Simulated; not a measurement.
# Preparing Rb2SiF6 (Fm-3m) as a host crystal

Before any defect goes in: Rb2SiF6 (Fm-3m) at rest, and how it screens a charge.

Method: plane-wave PAW DFT, PBEsol; relaxation of the host's cell and atoms; PAW set soft_1, in the first sound run; inputs show where later runs differ.

## (1) The starting structure

It takes space group Fm-3m (No. 225, cubic). The conventional cell has a = 8.353 Å, b = 8.353 Å, c = 8.353 Å, α = 90.00°, β = 90.00°, γ = 90.00°. Nearest to Rb lie 12 F at 2.98 Å. Nearest to Si lie 6 F at 1.70 Å. Nearest to F lie 1 Si at 1.70 Å and 4 Rb at 2.98 Å. Farther neighbours and most contacts between anions are not listed.

## (2) Host cell relaxation

Cell and atoms are relaxed together, until forces and stress fall under their thresholds.

cell/input.yaml reads:

```yaml
crystal:
  lattice:
    - [0.0, 4.1766417, 4.1766417]
    - [4.1766417, 0.0, 4.1766417]
    - [4.1766417, 4.1766417, 0.0]
  atoms:
    - { symbol: Rb, position: [0.75, 0.75, 0.75] }
    - { symbol: Rb, position: [0.25, 0.25, 0.25] }
    - { symbol: Si, position: [0.0, 0.0, 0.0] }
    - { symbol: F, position: [0.79622617, 0.20377383, 0.79622617] }
    - { symbol: F, position: [0.20377383, 0.20377383, 0.79622617] }
    - { symbol: F, position: [0.79622617, 0.79622617, 0.20377383] }
    - { symbol: F, position: [0.20377383, 0.79622617, 0.20377383] }
    - { symbol: F, position: [0.20377383, 0.79622617, 0.79622617] }
    - { symbol: F, position: [0.79622617, 0.20377383, 0.20377383] }
basis:
  ecutwfc: 420
  xc_grid: 2
hamiltonian:
  xc: pbesol
  pseudopotentials: { kind: paw, paw: { folder: soft_1 }, xc_functional: pbe }
kpoints:
  mp_grid: { grid: [6, 6, 6] }
scf:
  occupations: { method: fixed }
  max_iter: 100
relax:
  f_tol: 0.005
  max_steps: 60
  cell: {}
output:
  forces: true
  stress: true
checkpoint:
  write: "../cell.run"
  compress: false
  write_wavefunctions: false
  write_every: 100000
```

On the command line:

```bash
> dft run input.yaml --threads 4 --pin off --max-ram 15073MiB --backend cpu --events-out ev --progress --plain --runs-dir out
```

Numbers of over 12 decimals in the logs are rounded to 6 here.

What it wrote:

```text
[... repeated set-up lines and file paths are left out, and long positions are rounded to six places ...]
Engine: dft, aarch64-unknown-linux-gnu
Pseudopotentials: kind: paw
Pseudopotential: Rb, paw, valence charge 9, recommended cutoff 420 eV (normal), soft_1/Rb.paw
Pseudopotential: Si, paw, valence charge 4, recommended cutoff 420 eV (normal), soft_1/Si.paw
Pseudopotential: F, paw, valence charge 7, recommended cutoff 420 eV (normal), soft_1/F.paw
Functional definition: PBEsol
  exchange = pbesol_x
  correlation = pbesol_c
Crystal: 9 atoms, lattice volume = 145.717 Å³
Basis set: ecut = 420 eV, 2741 PW (Γ), exchange–correlation on 80×80×80 points (8 copies of the dense FFT grid, shifted against one another)
Bands: 41, of which v1, the nominal top of the filled ones, is band 32 counted from 1 (31 counted from 0)
Symmetry: 48 space group operations
Space group: Fm-3m (ITA 225), of the structure as read, at distance tolerance 5.3e-5 Å
k-points: 16 of 216
Non-local potential: Rb, projectors of the file, l = 0: 3, l = 1: 2, l = 2: 2
Non-local potential: Si, projectors of the file, l = 0: 2, l = 1: 2, l = 2: 1
Non-local potential: F, projectors of the file, l = 0: 2, l = 1: 2, l = 2: 1
PAW form: soft (Blöchl's): semilocal exchange-correlation on the pseudo side does not see the compensation charge
PAW frozen core: Rb, regenerated for the run's functional, and the local potential with it (the file was generated under x = pbe(κ = 0.804, μ = 0.219515), c = pbe(β = 0.066725))
PAW frozen core: Si, regenerated for the run's functional, and the local potential with it (the file was generated under x = pbe(κ = 0.804, μ = 0.219515), c = pbe(β = 0.066725))
PAW frozen core: F, regenerated for the run's functional, and the local potential with it (the file was generated under x = pbe(κ = 0.804, μ = 0.219515), c = pbe(β = 0.066725))
PAW one-centre angular grid: Rb, 110 points (default); XC on 64 Gauss nodes
PAW one-centre angular grid: Si, 110 points (default); XC on 64 Gauss nodes
PAW one-centre angular grid: F, 110 points (default); XC on 64 Gauss nodes
Initial density: superposition of atomic densities (chi_scale 0.1, normalization cell, long waves kept (reshape's long-wave potential 0.01 eV rms))
Initial wavefunctions: pseudopotential atomic-orbital guess
Functional: x = pbesol(κ = 0.804, μ = 0.123457), c = pbesol(β = 0.046)
SCF iter   1: F=—  HF=-11875.398421 eV  |F-HF|=—  |Δ(HF+E_count)|=         —  Δρ=8.40e-2  dr2=1.29e1  ethr=3.10e-3  ⟨swp⟩=5.0  Hψ=2731  notcnv=0  defer=82
preconditioner: auto → Resta (q_TF=auto, 2.379 Å⁻¹)  ε∞=3.3  [insulator: Δε(μ)=5.040 eV  Ē_g=15.679 eV  n_scr=26 (ndim 8)  ℏωp=23.8 eV  f_vac=0.065  ε∞_Penn≈3.3]
SCF iter   2: F=—  HF=-11871.298936 eV  |F-HF|=—  |Δ(HF+E_count)|=    4.10e0  Δρ=3.20e-2  dr2=2.63e0  ethr=3.10e-3  ⟨swp⟩=3.2  Hψ=1475  notcnv=0  defer=79
SCF iter   3: F=—  HF=-11870.342890 eV  |F-HF|=—  |Δ(HF+E_count)|=   9.56e-1  Δρ=1.47e-2  dr2=5.20e-1  ethr=3.10e-3  ⟨swp⟩=3.1  Hψ=1255  notcnv=0  defer=52
automatic band count: iteration 3 solves 39 bands in place of 41: the levels show a gap, and the empty bands left out lie too high to hold charge; the band table lists the bands solved (type scf.n_extra_bands for more)
SCF iter   4: F=—  HF=-11870.155633 eV  |F-HF|=—  |Δ(HF+E_count)|=   1.87e-1  Δρ=5.78e-3  dr2=5.37e-2  ethr=8.13e-4  ⟨swp⟩=3.1  Hψ=1214  notcnv=0  defer=74
SCF iter   5: F=—  HF=-11870.155630 eV  |F-HF|=—  |Δ(HF+E_count)|=   3.68e-6  Δρ=8.67e-4  dr2=2.03e-3  ethr=8.39e-5  ⟨swp⟩=2.8  Hψ=1328  notcnv=0  defer=61
automatic band count: iteration 5 solves 38 bands in place of 39: the levels show a gap, and the empty bands left out lie too high to hold charge; the band table lists the bands solved (type scf.n_extra_bands for more)
SCF iter   6: F=—  HF=-11870.157501 eV  |F-HF|=—  |Δ(HF+E_count)|=   1.87e-3  Δρ=2.47e-4  dr2=2.11e-4  ethr=3.18e-6  ⟨swp⟩=3.8  Hψ=980  notcnv=0  defer=46
automatic band count: iteration 6 solves 37 bands in place of 38: the levels show a gap, and the empty bands left out lie too high to hold charge; the band table lists the bands solved (type scf.n_extra_bands for more)
SCF iter   7: F=—  HF=-11870.157934 eV  |F-HF|=—  |Δ(HF+E_count)|=   4.32e-4  Δρ=7.29e-5  dr2=1.26e-5  ethr=3.29e-7  ⟨swp⟩=3.2  Hψ=967  notcnv=0  defer=44
SCF iter   8: F=—  HF=-11870.158032 eV  |F-HF|=—  |Δ(HF+E_count)|=   9.86e-5  Δρ=1.00e-5  dr2=1.25e-7  ethr=1.96e-8  ⟨swp⟩=2.0  Hψ=1056  notcnv=0  defer=37
SCF iter   9: F=-11870.158033 eV  HF=-11870.158033 eV  |F-HF|=1.40e-8  |Δ(HF+E_count)|=   7.35e-7  Δρ=1.70e-6  dr2=5.66e-9  ethr=1.56e-10  ⟨swp⟩=5.0  Hψ=2445  notcnv=0
SCF 1 converged in 9 iterations: F = -11870.158033 eV  dr2 = 5.66e-9
  greatest PAW one-centre occupation: 0.973 electrons in one spin orbital (limit 2), on the Rb atom at site 1 (counted from 0), in its partial waves of l = 0
relax step   1: F+E_penalty+E_count = -11870.15803293 eV  Δ(F+E_penalty+E_count) = +0.000e0 eV  max|allowed force component| = 8.732e-2 eV/Å  Δτ_max = 0.0000 Å  P = +0.820 GPa  Ω = 145.717 Å³  (9 SCF iters, dr2 threshold 1.00e-7 eV, accepted)
[... the SCF cycles and remarks between the steps are left out from here to the last step ...]
relax step   2: F+E_penalty+E_count = -11870.15460791 eV  Δ(F+E_penalty+E_count) = +3.425e-3 eV  max|allowed force component| = 7.929e-2 eV/Å  Δτ_max = 0.0149 Å  P = +0.061 GPa  Ω = 149.944 Å³  energy of the carried Pulay correction = -7.391e-3 eV  (5 SCF iters, dr2 threshold 9.00e-7 eV, accepted)
relax step   3: F+E_penalty+E_count = -11870.15813397 eV  Δ(F+E_penalty+E_count) = -3.526e-3 eV  max|allowed force component| = 3.754e-2 eV/Å  Δτ_max = 0.0059 Å  P = +0.124 GPa  Ω = 148.702 Å³  energy of the carried Pulay correction = -5.241e-3 eV  (5 SCF iters, dr2 threshold 3.93e-7 eV, accepted)
relax step   4: F+E_penalty+E_count = -11870.15841135 eV  Δ(F+E_penalty+E_count) = -2.774e-4 eV  max|allowed force component| = 6.003e-3 eV/Å  Δτ_max = 0.0014 Å  P = +0.027 GPa  Ω = 148.629 Å³  energy of the carried Pulay correction = -5.115e-3 eV  (4 SCF iters, dr2 threshold 8.81e-8 eV, accepted)
relax step   5: F+E_penalty+E_count = -11870.15835170 eV  Δ(F+E_penalty+E_count) = +5.964e-5 eV  max|allowed force component| = 2.986e-7 eV/Å  Δτ_max = 0.0001 Å  P = +0.000 GPa  Ω = 148.666 Å³  energy of the carried Pulay correction = -5.179e-3 eV  (4 SCF iters, dr2 threshold 2.25e-9 eV, accepted)
relax step   6: F+E_penalty+E_count = -11870.16435609 eV  Δ(F+E_penalty+E_count) = -6.004e-3 eV  max|allowed force component| = 6.994e-4 eV/Å  Δτ_max = 0.0000 Å  P = +0.092 GPa  Ω = 148.666 Å³  stress off target by 9.16e-2 GPa  SCF on the basis re-selected at this cell (its energy is not comparable with the rows above)  (5 SCF iters)
relax step   7: F+E_penalty+E_count = -11870.16358106 eV  Δ(F+E_penalty+E_count) = +7.750e-4 eV  max|allowed force component| = 8.696e-5 eV/Å  Δτ_max = 0.0019 Å  P = +0.012 GPa  Ω = 149.197 Å³  energy of the carried Pulay correction = -9.423e-4 eV  (5 SCF iters, dr2 threshold 2.10e-8 eV, accepted)
iter 1 solved again at ethr=1.23e-7 eV; its pass at ethr=3.10e-3 eV (dr2=7.85e-5 eV) is discarded
SCF iter   1: F=—  HF=-11870.164630 eV  |F-HF|=—  |Δ(HF+E_count)|=         —  Δρ=3.13e-5  dr2=2.18e-7  ethr=1.23e-7  ⟨swp⟩=3.8  Hψ=4553  notcnv=0  defer=112
SCF iter   2: F=—  HF=-11870.164688 eV  |F-HF|=—  |Δ(HF+E_count)|=   5.82e-5  Δρ=1.32e-5  dr2=5.30e-8  ethr=3.40e-10  ⟨swp⟩=2.7  Hψ=1186  notcnv=0  defer=107
SCF iter   3: F=—  HF=-11870.164688 eV  |F-HF|=—  |Δ(HF+E_count)|=   4.08e-8  Δρ=4.66e-6  dr2=6.68e-9  ethr=8.28e-11  ⟨swp⟩=2.3  Hψ=843  notcnv=0  defer=107
SCF iter   4: F=—  HF=-11870.164688 eV  |F-HF|=—  |Δ(HF+E_count)|=   5.68e-9  Δρ=3.62e-7  dr2=5.00e-10  ethr=1.04e-11  ⟨swp⟩=2.0  Hψ=898  notcnv=0  defer=107
SCF iter   5: F=-11870.164688 eV  HF=-11870.164688 eV  |F-HF|=4.73e-11  |Δ(HF+E_count)|=  7.53e-10  Δρ=1.72e-7  dr2=4.93e-11  ethr=1.00e-12  ⟨swp⟩=5.0  Hψ=2571  notcnv=0
SCF 8 converged in 5 iterations: F = -11870.164688 eV  dr2 = 4.93e-11
relax step   8: F+E_penalty+E_count = -11870.16468806 eV  Δ(F+E_penalty+E_count) = -1.107e-3 eV  max|allowed force component| = 5.168e-5 eV/Å  Δτ_max = 0.0000 Å  P = +0.019 GPa  Ω = 149.197 Å³  stress off target by 1.88e-2 GPa  SCF on the basis re-selected at this cell (its energy is not comparable with the rows above)  (5 SCF iters)
basis re-selected at this cell: Δ(F+E_penalty+E_count) = -1.107e-3 eV, ΔP = +0.007 GPa vs the last step (what re-selecting the basis moved, of the pressure what is left beyond the Pulay correction that the steps carried, after the strain that the cell walked [...]
SCF converged after 5 iterations
Free energy (F): -11870.164688 eV
Harris-Foulkes:  -11870.164688 eV  (|F-HF|=4.73e-11)
Internal energy: -11870.164688 eV  (E = F + TS)
E sigma→0 (E₀):  -11870.164688 eV
Fermi energy:    0.757554 eV
--- Per-component energies (eV) ---
  E_band       = -426.311461
  E_kinetic    = 1601.266291
  E_local      = -5453.538219  (includes V_loc(G=0)·N_el)
  E_nonlocal   = 922.106712
  E_hartree    = 1961.683460
  E_xc         = -760.899504
  E_vxc        = -898.175921  (∫ρ·V_xc dr)
  E_paw        = -6834.203571  (= ΣΔE_a)
  E_vpaw       = -521.341267  (= ΣTr[D̂ρ^β])
  E_aug_tail   = 0.004135  (compensation charges beyond the density's cutoff)
  E_ewald      = -3307.117552
  E_core_change = 0.533559  (= ΣΔE_core)
  E_smearing   = -0.000000  (= −TS)
  E_closure    = -0.000000  (closes the sum)
  Σ components = -11870.164688   (vs F -11870.164688, Δ=0.00e0)
--- Forces (eV/Å), atoms counted from 1 ---
  atom   1  Rb     0.00000000    -0.00000000    -0.00000000
  atom   2  Rb    -0.00000000     0.00000000     0.00000000
  atom   3  Si    -0.00000000     0.00000000     0.00000000
  atom   4  F     -0.00000000    -0.00005168    -0.00000000
  atom   5  F      0.00000000    -0.00000000     0.00005168
  atom   6  F     -0.00000000    -0.00000000    -0.00005168
  atom   7  F      0.00000000     0.00005168     0.00000000
  atom   8  F     -0.00005168     0.00000000     0.00000000
  atom   9  F      0.00005168    -0.00000000     0.00000000
  max |Σ_I F_I| component: 1.07e-17 eV/Å
--- Stress (GPa, compression-positive) ---
        0.018792      -0.000000      -0.000000
       -0.000000       0.018792      -0.000000
       -0.000000      -0.000000       0.018792
  P = ⅓ Tr σ = 0.0188 GPa (0.188 kbar)
--- Relaxed structure (6 steps of the walk, 6 accepted, 2 SCFs on fresh bases) ---
  F+E_penalty+E_count = -11870.16468806 eV   max|allowed force component| = 5.168e-5 eV/Å   (the final SCF, on the basis selected at the relaxed cell)
  cell:  # Å, volume = 149.1973 Å³
    - [0, 4.209628, 4.209628]
    - [4.209628, 0, 4.209628]
    - [4.209628, 4.209628, 0]
  atoms:
    - { symbol: Rb, position: [0.750000, 0.750000, 0.750000] }
    - { symbol: Rb, position: [0.250000, 0.250000, 0.250000] }
    - { symbol: Si, position: [0, 0, 0] }
    - { symbol: F, position: [0.797344, 0.202656, 0.797344] }
    - { symbol: F, position: [0.202656, 0.202656, 0.797344] }
    - { symbol: F, position: [0.797344, 0.797344, 0.202656] }
    - { symbol: F, position: [0.202656, 0.797344, 0.202656] }
    - { symbol: F, position: [0.202656, 0.797344, 0.797344] }
    - { symbol: F, position: [0.797344, 0.202656, 0.202656] }
```

Wall time 8.9 s (4 threads of Arm Neoverse V2, shared host); peak memory 0.48 GiB.

Step by step:

```csv
step,energy less that of the first step (eV),largest force component (eV/Å),pressure (GPa),volume (Å³)
1,0.0000,0.0873,0.82,145.72
2,0.0034,0.0793,0.06,149.94
3,-0.0001,0.0375,0.12,148.70
4,-0.0004,0.0060,0.03,148.63
5,-0.0003,0.0000,0.00,148.67
6,-0.0063,0.0007,0.09,148.67
7,-0.0055,0.0001,0.01,149.20
8*,-0.0067,0.0001,0.02,149.20
```

Relaxation steps marked * repeat the geometry before them on a plane-wave basis chosen anew for their cell, so energy and pressure can jump there. The log counts 2 steps on a newly chosen plane-wave basis, not all of them marked here; energy and pressure can jump at such steps.

The run keeps the 48 symmetry operations that it works with, so distortions that break them were not tested.

```csv
"conventional cell, symmetrised",before,after,change
a (Å),8.353,8.419,+0.8 %
b (Å),8.353,8.419,+0.8 %
c (Å),8.353,8.419,+0.8 %
volume (Å³/atom),16.19,16.58,+2.4 %
```

This step gave:

| Item | Value |
| --- | --- |
| pressure | 0.01879 GPa |

The relaxation ends with a largest force component of 5.2e-5 eV/Å and a pressure of 0.02 GPa.

## (3) Dielectric tensors of the host

The response to a uniform electric field gives the electronic dielectric tensor.

This step: plane-wave PAW DFPT, PBEsol; dielectric tensors, Born charges and zone-centre modes of the host; PAW set soft_1.

eps/input.yaml reads:

```yaml
crystal:
  lattice:
    - [0.0, 4.2096277774, 4.2096277774]
    - [4.2096277774, 0.0, 4.2096277774]
    - [4.2096277774, 4.2096277774, 0.0]
  atoms:
    - { symbol: Rb, position: [0.75, 0.75, 0.75] }
    - { symbol: Rb, position: [0.25, 0.25, 0.25] }
    - { symbol: Si, position: [0.0, 0.0, 0.0] }
    - { symbol: F, position: [0.7973442714, 0.2026557286, 0.7973442714] }
    - { symbol: F, position: [0.2026557286, 0.2026557286, 0.7973442714] }
    - { symbol: F, position: [0.7973442714, 0.7973442714, 0.2026557286] }
    - { symbol: F, position: [0.2026557286, 0.7973442714, 0.2026557286] }
    - { symbol: F, position: [0.2026557286, 0.7973442714, 0.7973442714] }
    - { symbol: F, position: [0.7973442714, 0.2026557286, 0.2026557286] }
basis:
  ecutwfc: 420
hamiltonian:
  xc: pbesol
  pseudopotentials: { kind: paw, paw: { folder: soft_1 }, xc_functional: pbe }
kpoints:
  mp_grid: { grid: [5, 5, 5] }
scf:
  occupations: { method: fixed }
  max_iter: 100
phonons:
  method: dfpt
  dielectric: true
  rigid_motions: translations
```

What it wrote:

```text
[...]
Crystal: 9 atoms, lattice volume = 149.197 Å³
Basis set: ecut = 420 eV, 2891 PW (Γ), exchange–correlation on 80×80×80 points (8 copies of the dense FFT grid, shifted against one another)
Bands: 41, of which v1, the nominal top of the filled ones, is band 32 counted from 1 (31 counted from 0)
Symmetry: 48 space group operations
k-points: 63 of 125 (irreducible under 1 space group operation, time reversal used)
[...]
SCF iter   1: F=—  HF=-11875.456043 eV  |F-HF|=—  |Δ(HF+E_count)|=         —  Δρ=8.35e-2  dr2=1.31e1  ethr=3.10e-3  ⟨swp⟩=5.0  Hψ=10683  notcnv=0  defer=292
[...]
SCF iter  11: F=-11870.164648 eV  HF=-11870.164648 eV  |F-HF|=1.27e-11  |Δ(HF+E_count)|=  3.46e-10  Δρ=7.24e-8  dr2=5.16e-12  ethr=1.00e-12  ⟨swp⟩=17.7  Hψ=21340  notcnv=0
SCF 1 converged in 11 iterations: F = -11870.164648 eV  dr2 = 5.16e-12
[...]
NSCF: frozen V_eff on 10 k-points
DFPT response loops at Γ: preconditioner auto → none (the input reference at scf.mixing.eps_inf says where Resta's filter doesn't serve); β = 0.50; Broyden in place of MSR1
SCF converged after 11 iterations
Free energy (F): -11870.164648 eV
[...]
Internal energy: -11870.164648 eV  (E = F + TS)
E sigma→0 (E₀):  -11870.164648 eV
Fermi energy:    0.757552 eV
[...]
--- Band table (eV; the first three rows and the last of 63) ---
[...]
[... further k-points left out ...]
--- Phonons (Γ-DFPT): 4 representative perturbations + reference, on 63 of 125 k-points (Σ response iterations 15) ---
  k mesh reduced under 1 symmetry operation, with k and −k counted as one. Each operation leaves every solved perturbation unchanged. A smaller set is not considered because the run solves the response to a homogeneous field
  ASR residual: 7.929e-5 → 0.000e0 eV/Å²; symmetrization residual: 4.646e-6 eV/Å²
  ASR residual per site (eV/Å²): 7.93e-5 7.93e-5 2.03e-5 3.06e-5 3.06e-5 3.06e-5 3.06e-5 3.06e-5 3.06e-5
  Γ frequencies (cm⁻¹): 0.00 0.00 0.00 66.76 66.76 66.76 77.76 77.76 77.76 94.05 94.05 94.05 250.30 250.30 250.30 380.18 380.18 380.18 451.50 451.50 451.50 463.94 463.94 622.69 711.61 711.61 711.61
  ε∞ (high-frequency dielectric tensor):
        1.953035    -0.000000     0.000000
        0.000000     1.953035     0.000000
       -0.000000    -0.000000     1.953035
  ε⁰ (static dielectric tensor: ions relaxed, cell fixed):
        5.549646     0.000000     0.000000
        0.000000     5.549646     0.000000
        0.000000     0.000000     5.549646
  ε⁰ − ε∞ (ionic part):
        3.596611     0.000000     0.000000
        0.000000     3.596611     0.000000
        0.000000     0.000000     3.596611
  softest optical mode at Γ: 66.76 cm⁻¹; the repairs (sum rule, projections) moved no ω² at Γ by more than (1.49 cm⁻¹)²
  Born effective charges Z* (e; rows j = field, columns β = displacement):
    site 0:
         1.23540    0.00000    0.00000
        -0.00000    1.23540    0.00000
        -0.00000   -0.00000    1.23540
    site 1:
         1.23540    0.00000   -0.00000
        -0.00000    1.23540    0.00000
        -0.00000    0.00000    1.23540
    site 2:
         3.15769   -0.00000    0.00000
         0.00000    3.15769   -0.00000
         0.00000    0.00000    3.15769
    site 3:
        -0.82004    0.00000    0.00000
         0.00000   -1.17416   -0.00000
         0.00000    0.00000   -0.82004
    site 4:
        -0.82004   -0.00000    0.00000
         0.00000   -0.82004    0.00000
         0.00000   -0.00000   -1.17416
    site 5:
        -0.82004   -0.00000   -0.00000
         0.00000   -0.82004    0.00000
         0.00000    0.00000   -1.17416
    site 6:
        -0.82004    0.00000   -0.00000
        -0.00000   -1.17416   -0.00000
        -0.00000   -0.00000   -0.82004
    site 7:
        -1.17416    0.00000   -0.00000
         0.00000   -0.82004   -0.00000
        -0.00000   -0.00000   -0.82004
    site 8:
        -1.17416   -0.00000    0.00000
         0.00000   -0.82004    0.00000
         0.00000   -0.00000   -0.82004
  Z* charge neutrality: 4.212e-5 e pre-enforcement
  k-mesh period / interband length: 29.8 Å / 0.87 Å = 34.32 at k = (0.0000, 0.0000, 0.0000), direct gap 7.255 eV — 14 or more, which is no proof of convergence
  optical modes at Γ without the LO–TO term, one row a degenerate level:
      ω (cm⁻¹)  modes    IR ((D/Å)²/amu)
         66.76      3             0.0000
         77.76      3             0.0000
         94.05      3             5.8222
        250.30      3             0.0000
[...]
optical modes at Γ + LO–TO along q̂ = [1.0000, 0.0000, 0.0000]:
      ω (cm⁻¹)  modes    IR ((D/Å)²/amu)
[...]
optical modes at Γ + LO–TO along q̂ = [0.0000, 1.0000, 0.0000]:
      ω (cm⁻¹)  modes    IR ((D/Å)²/amu)
[...]
optical modes at Γ + LO–TO along q̂ = [0.0000, 0.0000, 1.0000]:
      ω (cm⁻¹)  modes    IR ((D/Å)²/amu)
         66.76      3             0.0000
         77.76      3             0.0000
         94.05      2             3.8814
        142.17      1             1.2343
        250.30      3             0.0000
        380.18      3             0.0000
        451.50      2             3.5118
        462.93      1             1.1475
        463.94      2             0.0000
        622.69      1             0.0000
        711.61      2            23.8660
        773.94      1            13.2477
```

Run time: 73 s. Hardware: 4 threads; peak memory 1.7 GiB; 4.6 min of CPU time.

Reading the cycles: dr2 is the Hartree energy of the density residual (eV), the measure of convergence; HF is the Harris–Foulkes estimate of the energy, which meets the free energy F at convergence.

Electronic dielectric tensor:

```
1.95 0.00 0.00
0.00 1.95 0.00
0.00 0.00 1.95
```

Static dielectric tensor:

```
5.55 0.00 0.00
0.00 5.55 0.00
0.00 0.00 5.55
```

The electronic dielectric tensor is isotropic, 1.95. The static dielectric tensor is isotropic, 5.55.

(Continued in part 2 of 3.)

[Logs are printed without paths, hosts, clocks, repeated set-up lines and the standing remarks that a program may print on its own settings, such as how far it seeks lower states.]

[Hosts, paths, dates, database ids (printed as entryN), source tags and the programs' standing remarks are cut or masked in the printed files.]

[Runs of the host that timed out are not shown.]

[For some hosts the program warned that the k-mesh of the response run may be too coarse for force constants and the static dielectric constant; such warnings are not always shown.]
